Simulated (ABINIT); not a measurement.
# SnS2 (Berndtite-2T): G0W0 in ABINIT against the wavefunction cutoff in GW

Aim: move the wavefunction cutoff in GW of a G0W0 run on SnS2 (Berndtite-2T) over a wide range.

Program: ABINIT 10.8.3. Level of theory: PBE and many-body steps on it, plane waves. Results are calculated unless marked as measured.

The database entry behind the starting cell differs from later determinations by our own check (c about 0.5 % short), so it need not match the best structure at ambient conditions.

## 1. The starting structure

Symmetry: P-3m1, No. 164, trigonal system. The conventional cell has a = 3.639 Å, b = 3.639 Å, c = 5.868 Å, α = 90.00°, β = 90.00°, γ = 120.00°. Nearest to Sn lie 6 S at 2.56 Å. Nearest to S lie 3 Sn at 2.56 Å. Farther neighbours and most contacts between anions are not listed.

The cell and positions come from the Crystallography Open Database and are kept as given unless a step says otherwise.

## 2. Screening, 3×3×2 mesh, 122 bands, screening to 163.3 eV

This step: ABINIT 10.8.3; RPA screening on PBE, plane waves, norm-conserving pseudopotentials.

The RPA dielectric matrix is built and inverted for each q.

Contents of run.abi:

```
acell 3*1.0 Angstrom
rprim 
  3.639000000016 -0.000000000004 0.000000000000
  -1.819500000005 3.151466444388 0.000000000000
  0.000000000000 0.000000000000 5.868000000000
ntypat 2
znucl 50 16
natom 3
typat 1 2 2
xred 
  0.000000000000 0.000000000000 0.000000000000
  0.333333333333 0.666666666667 0.250000000000
  0.666666666667 0.333333333333 0.750000000000
pp_dirpath "pseudos"
pseudos "Sn.upf, S.upf"
ecut 32
ngkpt 3 3 2
nshiftk 1
shiftk 0 0 0
kptopt 1
chksymbreak 0
istwfk *1
occopt 1
irdwfk 1
optdriver 3
nband 122
ecuteps 6
inclvkb 2
awtr 1
symchi 1
ecutwfn 9.6
indata_prefix "in"
outdata_prefix "out"
tmpdata_prefix "tmp"
```

On the command line:

```console
> OMP_NUM_THREADS=1 mpirun -n 8 abinit run.abi > log
```

Output:

```text
.Version 10.8.3 of ABINIT. v10.8.2 released Aug 2026.

 Symmetries : space group P-3 m 1 (#164); Bravais hP (primitive hexag.)
[... echo of the input left out ...]
== DATASET  1 ==================================================================
-   mpi_nproc: 8, omp_nthreads: 1 (-1 if OMP is not activated)

--- !DatasetInfo
iteration_state: {dtset: 1, }
dimensions: {natom: 3, nkpt: 6, mband: 122, nsppol: 1, nspinor: 1, nspden: 1, mpw: 652, }
cutoff_energies: {ecut:   9.6, pawecutdg:  -1.0, }
electrons: {nelect:   2.60000000E+01, charge:   0.00000000E+00, occopt:   1.00000000E+00, tsmear:   1.00000000E-02, }

 SCREENING: Calculation of the susceptibility and dielectric matrices

 Based on a program developped by R.W. Godby, V. Olevano, G. Onida, and L. Reining.
 Incorporated in ABINIT by V. Olevano, G.-M. Rignanese, and M. Torrent.
.Using double precision arithmetic ; gwpc =  8

[... cell and pseudopotentials left out ...]
--------------------------------------------------------------------------------

 ==== K-mesh for the wavefunctions ====
 Number of points in the irreducible wedge :     6
[... list of points left out ...]
 Together with 12 symmetry operations and time-reversal symmetry
 yields    18 points in the full Brillouin Zone.

 ==== Q-mesh for the screening function ====
 Number of points in the irreducible wedge :     6
[... list of points left out ...]
 Together with 12 symmetry operations and time-reversal symmetry
 yields    18 points in the full Brillouin Zone.

 setmesh: FFT mesh size selected  =    15x   15x   27
          total number of points  =         6075

 vcoul_init : cutoff-mode = AUXILIARY_FUNCTION
 q-points for optical limit:   1
     1)      0.000010    0.000020    0.000030

- screening: taking advantage of time-reversal symmetry
- Maximum band index for partially occupied states nbvw = 13
- Remaining bands to be divided among processors   nbcw = 109
- Number of bands treated by each node ~13

 Number of electrons calculated from density =   25.1318; Expected =   26.0000
 average of density, n =  0.055340
 r_s =    1.6279
 omega_plasma =   22.6922 [eV]

 calculating chi0 at frequencies [eV] :
  1    0.000000E+00    0.000000E+00
  2    0.000000E+00    2.269219E+01

--------------------------------------------------------------------------------
  q-point number  1        q = ( 0.000000, 0.000000, 0.000000) [r.l.u.]
--------------------------------------------------------------------------------
[... chi0 elements left out ...]
 For q-point:  0.000010 0.000020 0.000030
  dielectric constant =  10.9882
  dielectric constant without local fields =  12.8184

  Average fulfillment of the sum rule on Im[epsilon] for q-point    1 :     81.75  [%]
[... wings left out ...]
  q-point number  2        q = ( 0.333333, 0.000000, 0.000000) [r.l.u.]
--------------------------------------------------------------------------------
[... chi0 elements left out ...]
  Average fulfillment of the sum rule on Im[epsilon] for q-point    2 :     92.14  [%]

 [... 4 further q-points ...]
```

Run time: 5.1 s. Hardware: 8 MPI ranks of Intel Xeon Platinum 8488C (Sapphire Rapids), shared host; peak memory 0.66 GiB; 39 s of CPU time.

This step gave:

| Property | Result |
| --- | --- |
| ε∞ with local fields, on this mesh, along the program's q direction | 10.99 |
| the same without local fields | 12.82 |
| plasma frequency | 22.69 eV |
| plane waves in the screening matrix | 313 |

Local fields lower ε∞ by 14 %. On a Γ-centred mesh this coarse the value itself is usually too large, while a short band sum pulls it down.

## 3. 9.6 Ha

This step: G0W0 on PBE, plane waves, norm-conserving pseudopotentials.

Changes to run.abi since step 2:

```diff
@@ -24,8 +24,17 @@
 irdwfk 1
-optdriver 3
+optdriver 4
 nband 122
+gwcalctyp 0
+ecutsigx 9.6
+symsigma 1
+nkptgw 2
+kptgw 
+  0.0000000000 0.0000000000 0.0000000000
+  0.3333333333 0.0000000000 0.5000000000
+bdgw 
+  11 15
+  12 15
 ecuteps 6
-inclvkb 2
-awtr 1
-symchi 1
+irdscr 1
+ppmodel 1
 ecutwfn 9.6
```

Output:

```text
.Version 10.8.3 of ABINIT. v10.8.2 released Aug 2026.

 Symmetries : space group P-3 m 1 (#164); Bravais hP (primitive hexag.)
[... echo of the input left out ...]
== DATASET  1 ==================================================================
-   mpi_nproc: 8, omp_nthreads: 1 (-1 if OMP is not activated)

--- !DatasetInfo
iteration_state: {dtset: 1, }
dimensions: {natom: 3, nkpt: 6, mband: 122, nsppol: 1, nspinor: 1, nspden: 1, mpw: 652, }
cutoff_energies: {ecut:   9.6, pawecutdg:  -1.0, }
electrons: {nelect:   2.60000000E+01, charge:   0.00000000E+00, occopt:   1.00000000E+00, tsmear:   1.00000000E-02, }

 SIGMA: Calculation of the GW corrections

 Based on a program developped by R.W. Godby, V. Olevano, G. Onida, and L. Reining.
 Incorporated in ABINIT by V. Olevano, G.-M. Rignanese, and M. Torrent.
.Using double precision arithmetic ; gwpc =  8

[... cell and pseudopotentials left out ...]
--------------------------------------------------------------------------------

 ==== K-mesh for the wavefunctions ====
 Number of points in the irreducible wedge :     6
[... list of points left out ...]
 Together with 12 symmetry operations and time-reversal symmetry
 yields    18 points in the full Brillouin Zone.

 ==== Q-mesh for screening function ====
 Number of points in the irreducible wedge :     6
[... list of points left out ...]
 Together with 12 symmetry operations and time-reversal symmetry
 yields    18 points in the full Brillouin Zone.

 vcoul_init : cutoff-mode = AUXILIARY_FUNCTION
 q-points for optical limit:   1
     1)      0.000010    0.000020    0.000030
 setmesh: FFT mesh size selected  =    18x   18x   32
          total number of points  =        10368

 Number of electrons calculated from density =   25.1318; Expected =   26.0000
 average of density, n =  0.055340
 r_s =    1.6279
 omega_plasma =   22.6922 [eV]

 === KS Band Gaps ===
  >>>> For spin  1
   Minimum direct gap =   1.9522 [eV], located at k-point      :   0.0000  0.0000  0.0000
   Fundamental gap    =   1.8905 [eV], Top of valence bands at :   0.0000  0.0000  0.0000
                                       Bottom of conduction at :   0.3333  0.0000  0.5000
 SIGMA fundamental parameters:
 PLASMON POLE MODEL  1
 number of plane-waves for SigmaX                  639
 number of plane-waves for SigmaC and W            313
 number of plane-waves for wavefunctions           639
 number of bands                                   122
 number of independent spin polarizations            1
 number of spinorial components                      1
 number of k-points in IBZ                           6
 number of q-points in IBZ                           6
 number of symmetry operations                      12
 number of k-points in BZ                           18
 number of q-points in BZ                           18
 number of frequencies for dSigma/dE                 9
 frequency step for dSigma/dE [eV]                0.25
 number of omega for Sigma on real axis              0
 max omega for Sigma on real axis  [eV]           0.00
 zcut for avoiding poles [eV]                     0.10

 EPSILON^-1 parameters (SCR file):
 dimension of the eps^-1 matrix on file            313
 dimension of the eps^-1 matrix used               313
 number of plane-waves for wavefunctions           639
 number of bands                                   122
 number of q-points in IBZ                           6
 number of frequencies                               2
 number of real frequencies                          1
 number of imag frequencies                          1

 matrix elements of self-energy operator (all in [eV])

 Perturbative Calculation

--- !SelfEnergy_ee
iteration_state: {dtset: 1, }
kpoint     : [   0.000,    0.000,    0.000, ]
spin       : 1
KS_gap     :    1.952
QP_gap     :    2.715
Delta_QP_KS:    0.762
data: !SigmaeeData |
     Band     E0 <VxcDFT>   SigX SigC(E0)      Z dSigC/dE  Sig(E)    E-E0       E
       11   3.379 -13.329 -15.782   2.134   0.767  -0.303 -13.574  -0.245   3.134
       12   3.379 -13.329 -15.782   2.134   0.767  -0.303 -13.574  -0.245   3.134
       13   3.772 -13.451 -16.103   2.106   0.768  -0.302 -13.871  -0.420   3.353
       14   5.724 -12.699  -8.656  -3.611   0.794  -0.259 -12.356   0.343   6.067
       15   7.427 -10.621  -6.317  -4.021   0.808  -0.238 -10.392   0.229   7.656

--- !SelfEnergy_ee
iteration_state: {dtset: 1, }
kpoint     : [   0.333,    0.000,    0.500, ]
spin       : 1
KS_gap     :    2.437
QP_gap     :    3.068
Delta_QP_KS:    0.631
data: !SigmaeeData |
     Band     E0 <VxcDFT>   SigX SigC(E0)      Z dSigC/dE  Sig(E)    E-E0       E
       12   2.696 -12.510 -15.319   2.285   0.769  -0.301 -12.913  -0.402   2.294
       13   3.225 -13.106 -15.639   2.146   0.767  -0.303 -13.403  -0.297   2.928
       14   5.663 -12.469  -8.755  -3.292   0.792  -0.263 -12.135   0.334   5.996
       15   8.753 -10.742  -6.228  -4.145   0.801  -0.248 -10.447   0.295   9.048

== END DATASET(S) ==============================================================
================================================================================

 -outvars: echo values of variables after computation  --------
           etotal      0.0000000000E+00
            nband         122
             nkpt           6
          spgroup         164
 [... the other variables as echoed above ...]

 Calculation completed.
```

Elapsed: 7 s, on 8 MPI ranks; peak memory 0.88 GiB; 55 s of CPU time.

Numbers from this step:

```
G0W0 gap on the points computed              : 2.643 eV
starting gap on the mesh                     : 1.890 eV
k of the valence top                         : 0, 0, 0
k of the conduction bottom                   : 0.3333, 0, 0.5
Z at the valence top                         : 0.768
Z at the conduction bottom                   : 0.792
least direct G0W0 gap on the computed points : 2.714 eV
```

## 4. Screening, 3×3×2 mesh, 122 bands, screening to 163.3 eV

This step: RPA screening on PBE, plane waves, norm-conserving pseudopotentials.

Changes to run.abi since step 3:

```diff
@@ -24,18 +24,9 @@
 irdwfk 1
-optdriver 4
+optdriver 3
 nband 122
-gwcalctyp 0
-ecutsigx 9.6
-symsigma 1
-nkptgw 2
-kptgw 
-  0.0000000000 0.0000000000 0.0000000000
-  0.3333333333 0.0000000000 0.5000000000
-bdgw 
-  11 15
-  12 15
 ecuteps 6
-irdscr 1
-ppmodel 1
-ecutwfn 9.6
+inclvkb 2
+awtr 1
+symchi 1
+ecutwfn 16
 indata_prefix "in"
```

Output:

```text
.Version 10.8.3 of ABINIT. v10.8.2 released Aug 2026.

 Symmetries : space group P-3 m 1 (#164); Bravais hP (primitive hexag.)
[... echo of the input left out ...]
== DATASET  1 ==================================================================
-   mpi_nproc: 8, omp_nthreads: 1 (-1 if OMP is not activated)

--- !DatasetInfo
iteration_state: {dtset: 1, }
dimensions: {natom: 3, nkpt: 6, mband: 122, nsppol: 1, nspinor: 1, nspden: 1, mpw: 1400, }
cutoff_energies: {ecut:  16.0, pawecutdg:  -1.0, }
electrons: {nelect:   2.60000000E+01, charge:   0.00000000E+00, occopt:   1.00000000E+00, tsmear:   1.00000000E-02, }

 SCREENING: Calculation of the susceptibility and dielectric matrices

 Based on a program developped by R.W. Godby, V. Olevano, G. Onida, and L. Reining.
 Incorporated in ABINIT by V. Olevano, G.-M. Rignanese, and M. Torrent.
.Using double precision arithmetic ; gwpc =  8

[... cell and pseudopotentials left out ...]
--------------------------------------------------------------------------------

 ==== K-mesh for the wavefunctions ====
 Number of points in the irreducible wedge :     6
[... list of points left out ...]
 Together with 12 symmetry operations and time-reversal symmetry
 yields    18 points in the full Brillouin Zone.

 ==== Q-mesh for the screening function ====
 Number of points in the irreducible wedge :     6
[... list of points left out ...]
 Together with 12 symmetry operations and time-reversal symmetry
 yields    18 points in the full Brillouin Zone.

 setmesh: FFT mesh size selected  =    18x   18x   32
          total number of points  =        10368

 vcoul_init : cutoff-mode = AUXILIARY_FUNCTION
 q-points for optical limit:   1
     1)      0.000010    0.000020    0.000030

- screening: taking advantage of time-reversal symmetry
- Maximum band index for partially occupied states nbvw = 13
- Remaining bands to be divided among processors   nbcw = 109
- Number of bands treated by each node ~13

 Number of electrons calculated from density =   25.9083; Expected =   26.0000
 average of density, n =  0.057050
 r_s =    1.6115
 omega_plasma =   23.0401 [eV]

 calculating chi0 at frequencies [eV] :
  1    0.000000E+00    0.000000E+00
  2    0.000000E+00    2.304011E+01

--------------------------------------------------------------------------------
  q-point number  1        q = ( 0.000000, 0.000000, 0.000000) [r.l.u.]
--------------------------------------------------------------------------------
[... chi0 elements left out ...]
 For q-point:  0.000010 0.000020 0.000030
  dielectric constant =  10.9953
  dielectric constant without local fields =  12.8108

  Average fulfillment of the sum rule on Im[epsilon] for q-point    1 :     79.94  [%]
[... wings left out ...]
  q-point number  2        q = ( 0.333333, 0.000000, 0.000000) [r.l.u.]
--------------------------------------------------------------------------------
[... chi0 elements left out ...]
  Average fulfillment of the sum rule on Im[epsilon] for q-point    2 :     87.40  [%]

 [... 4 further q-points ...]
```

Run time: 5.9 s. Hardware: 8 MPI ranks; peak memory 0.79 GiB; 46 s of CPU time.

Numbers from this step:

| Quantity | Value |
| --- | --- |
| ε∞ with local fields, on this mesh, along the program's q direction | 11.00 |
| the same without local fields | 12.81 |
| plasma frequency | 23.04 eV |
| plane waves in the screening matrix | 313 |

## 5. 16 Ha

The self-energy is evaluated for the states that the input lists, and the levels follow from it, in one-shot runs by the linearised quasiparticle equation.

This step: G0W0 on PBE, plane waves, norm-conserving pseudopotentials.

Changes to run.abi since step 4:

```diff
@@ -24,8 +24,17 @@
 irdwfk 1
-optdriver 3
+optdriver 4
 nband 122
+gwcalctyp 0
+ecutsigx 16
+symsigma 1
+nkptgw 2
+kptgw 
+  0.0000000000 0.0000000000 0.0000000000
+  0.3333333333 0.0000000000 0.5000000000
+bdgw 
+  11 15
+  12 15
 ecuteps 6
-inclvkb 2
-awtr 1
-symchi 1
+irdscr 1
+ppmodel 1
 ecutwfn 16
```

Output:

```text
.Version 10.8.3 of ABINIT. v10.8.2 released Aug 2026.

 Symmetries : space group P-3 m 1 (#164); Bravais hP (primitive hexag.)
[... echo of the input left out ...]
== DATASET  1 ==================================================================
-   mpi_nproc: 8, omp_nthreads: 1 (-1 if OMP is not activated)

--- !DatasetInfo
iteration_state: {dtset: 1, }
dimensions: {natom: 3, nkpt: 6, mband: 122, nsppol: 1, nspinor: 1, nspden: 1, mpw: 1400, }
cutoff_energies: {ecut:  16.0, pawecutdg:  -1.0, }
electrons: {nelect:   2.60000000E+01, charge:   0.00000000E+00, occopt:   1.00000000E+00, tsmear:   1.00000000E-02, }

 SIGMA: Calculation of the GW corrections

 Based on a program developped by R.W. Godby, V. Olevano, G. Onida, and L. Reining.
 Incorporated in ABINIT by V. Olevano, G.-M. Rignanese, and M. Torrent.
.Using double precision arithmetic ; gwpc =  8

[... cell and pseudopotentials left out ...]
--------------------------------------------------------------------------------

 ==== K-mesh for the wavefunctions ====
 Number of points in the irreducible wedge :     6
[... list of points left out ...]
 Together with 12 symmetry operations and time-reversal symmetry
 yields    18 points in the full Brillouin Zone.

 ==== Q-mesh for screening function ====
 Number of points in the irreducible wedge :     6
[... list of points left out ...]
 Together with 12 symmetry operations and time-reversal symmetry
 yields    18 points in the full Brillouin Zone.

 vcoul_init : cutoff-mode = AUXILIARY_FUNCTION
 q-points for optical limit:   1
     1)      0.000010    0.000020    0.000030
 setmesh: FFT mesh size selected  =    24x   24x   40
          total number of points  =        23040

 Number of electrons calculated from density =   25.9083; Expected =   26.0000
[...]
number of omega for Sigma on real axis              0
 max omega for Sigma on real axis  [eV]           0.00
 zcut for avoiding poles [eV]                     0.10

 EPSILON^-1 parameters (SCR file):
 dimension of the eps^-1 matrix on file            313
 dimension of the eps^-1 matrix used               313
 number of plane-waves for wavefunctions          1387
 number of bands                                   122
 number of q-points in IBZ                           6
 number of frequencies                               2
 number of real frequencies                          1
 number of imag frequencies                          1

 matrix elements of self-energy operator (all in [eV])

 Perturbative Calculation

--- !SelfEnergy_ee
iteration_state: {dtset: 1, }
kpoint     : [   0.000,    0.000,    0.000, ]
spin       : 1
KS_gap     :    1.952
QP_gap     :    2.681
Delta_QP_KS:    0.729
data: !SigmaeeData |
     Band     E0 <VxcDFT>   SigX SigC(E0)      Z dSigC/dE  Sig(E)    E-E0       E
       11   3.379 -13.506 -15.959   2.135   0.768  -0.301 -13.750  -0.244   3.135
       12   3.379 -13.506 -15.959   2.135   0.768  -0.301 -13.750  -0.244   3.135
       13   3.772 -13.460 -16.121   2.096   0.768  -0.303 -13.894  -0.434   3.339
[...]
--- !SelfEnergy_ee
iteration_state: {dtset: 1, }
kpoint     : [   0.333,    0.000,    0.500, ]
spin       : 1
KS_gap     :    2.437
QP_gap     :    3.028
Delta_QP_KS:    0.591
data: !SigmaeeData |
     Band     E0 <VxcDFT>   SigX SigC(E0)      Z dSigC/dE  Sig(E)    E-E0       E
[...]
14   5.663 -12.410  -8.728  -3.317   0.792  -0.263 -12.121   0.290   5.952
       15   8.753 -10.739  -6.256  -4.157   0.801  -0.249 -10.477   0.261   9.014

== END DATASET(S) ==============================================================
================================================================================

 -outvars: echo values of variables after computation  --------
           etotal      0.0000000000E+00
            nband         122
             nkpt           6
          spgroup         164
 [... the other variables as echoed above ...]

 Calculation completed.
```

Elapsed: 7.2 s, on 8 MPI ranks; peak memory 0.97 GiB; 56 s of CPU time.

Numbers from this step:

```
G0W0 gap on the points computed              : 2.613 eV
starting gap on the mesh                     : 1.890 eV
k of the valence top                         : 0, 0, 0
k of the conduction bottom                   : 0.3333, 0, 0.5
Z at the valence top                         : 0.768
Z at the conduction bottom                   : 0.792
least direct G0W0 gap on the computed points : 2.68 eV
```

The gap on the mesh goes from 1.89 eV to 2.61 eV, a correction of +0.72 eV.

[end of part 1 of 2]

[Paths, hosts, dates, memory and timing lines, banners, echoed tables and standing remarks are left out of the program output.]

[Logs are printed without paths, hosts, clocks, repeated set-up lines and the standing remarks that a program may print on its own settings, such as how far it seeks lower states.]

[Runs of the session that timed out or met a known fault of the program may be left out.]

[Hosts, paths, dates, database ids (printed as entryN), source tags and the programs' standing remarks are cut or masked in the printed files.]

[G0W0 gaps are taken among the corrected bands and points alone; a level outside them can change the order at an edge.]

[Where the unnamed code stands beside ABINIT at settings called matched, ABINIT's density can come from a denser mesh and the files from another edition; pairs whose starting gaps differed by over 0.03 eV were left out, so agreement reads better than it is.]
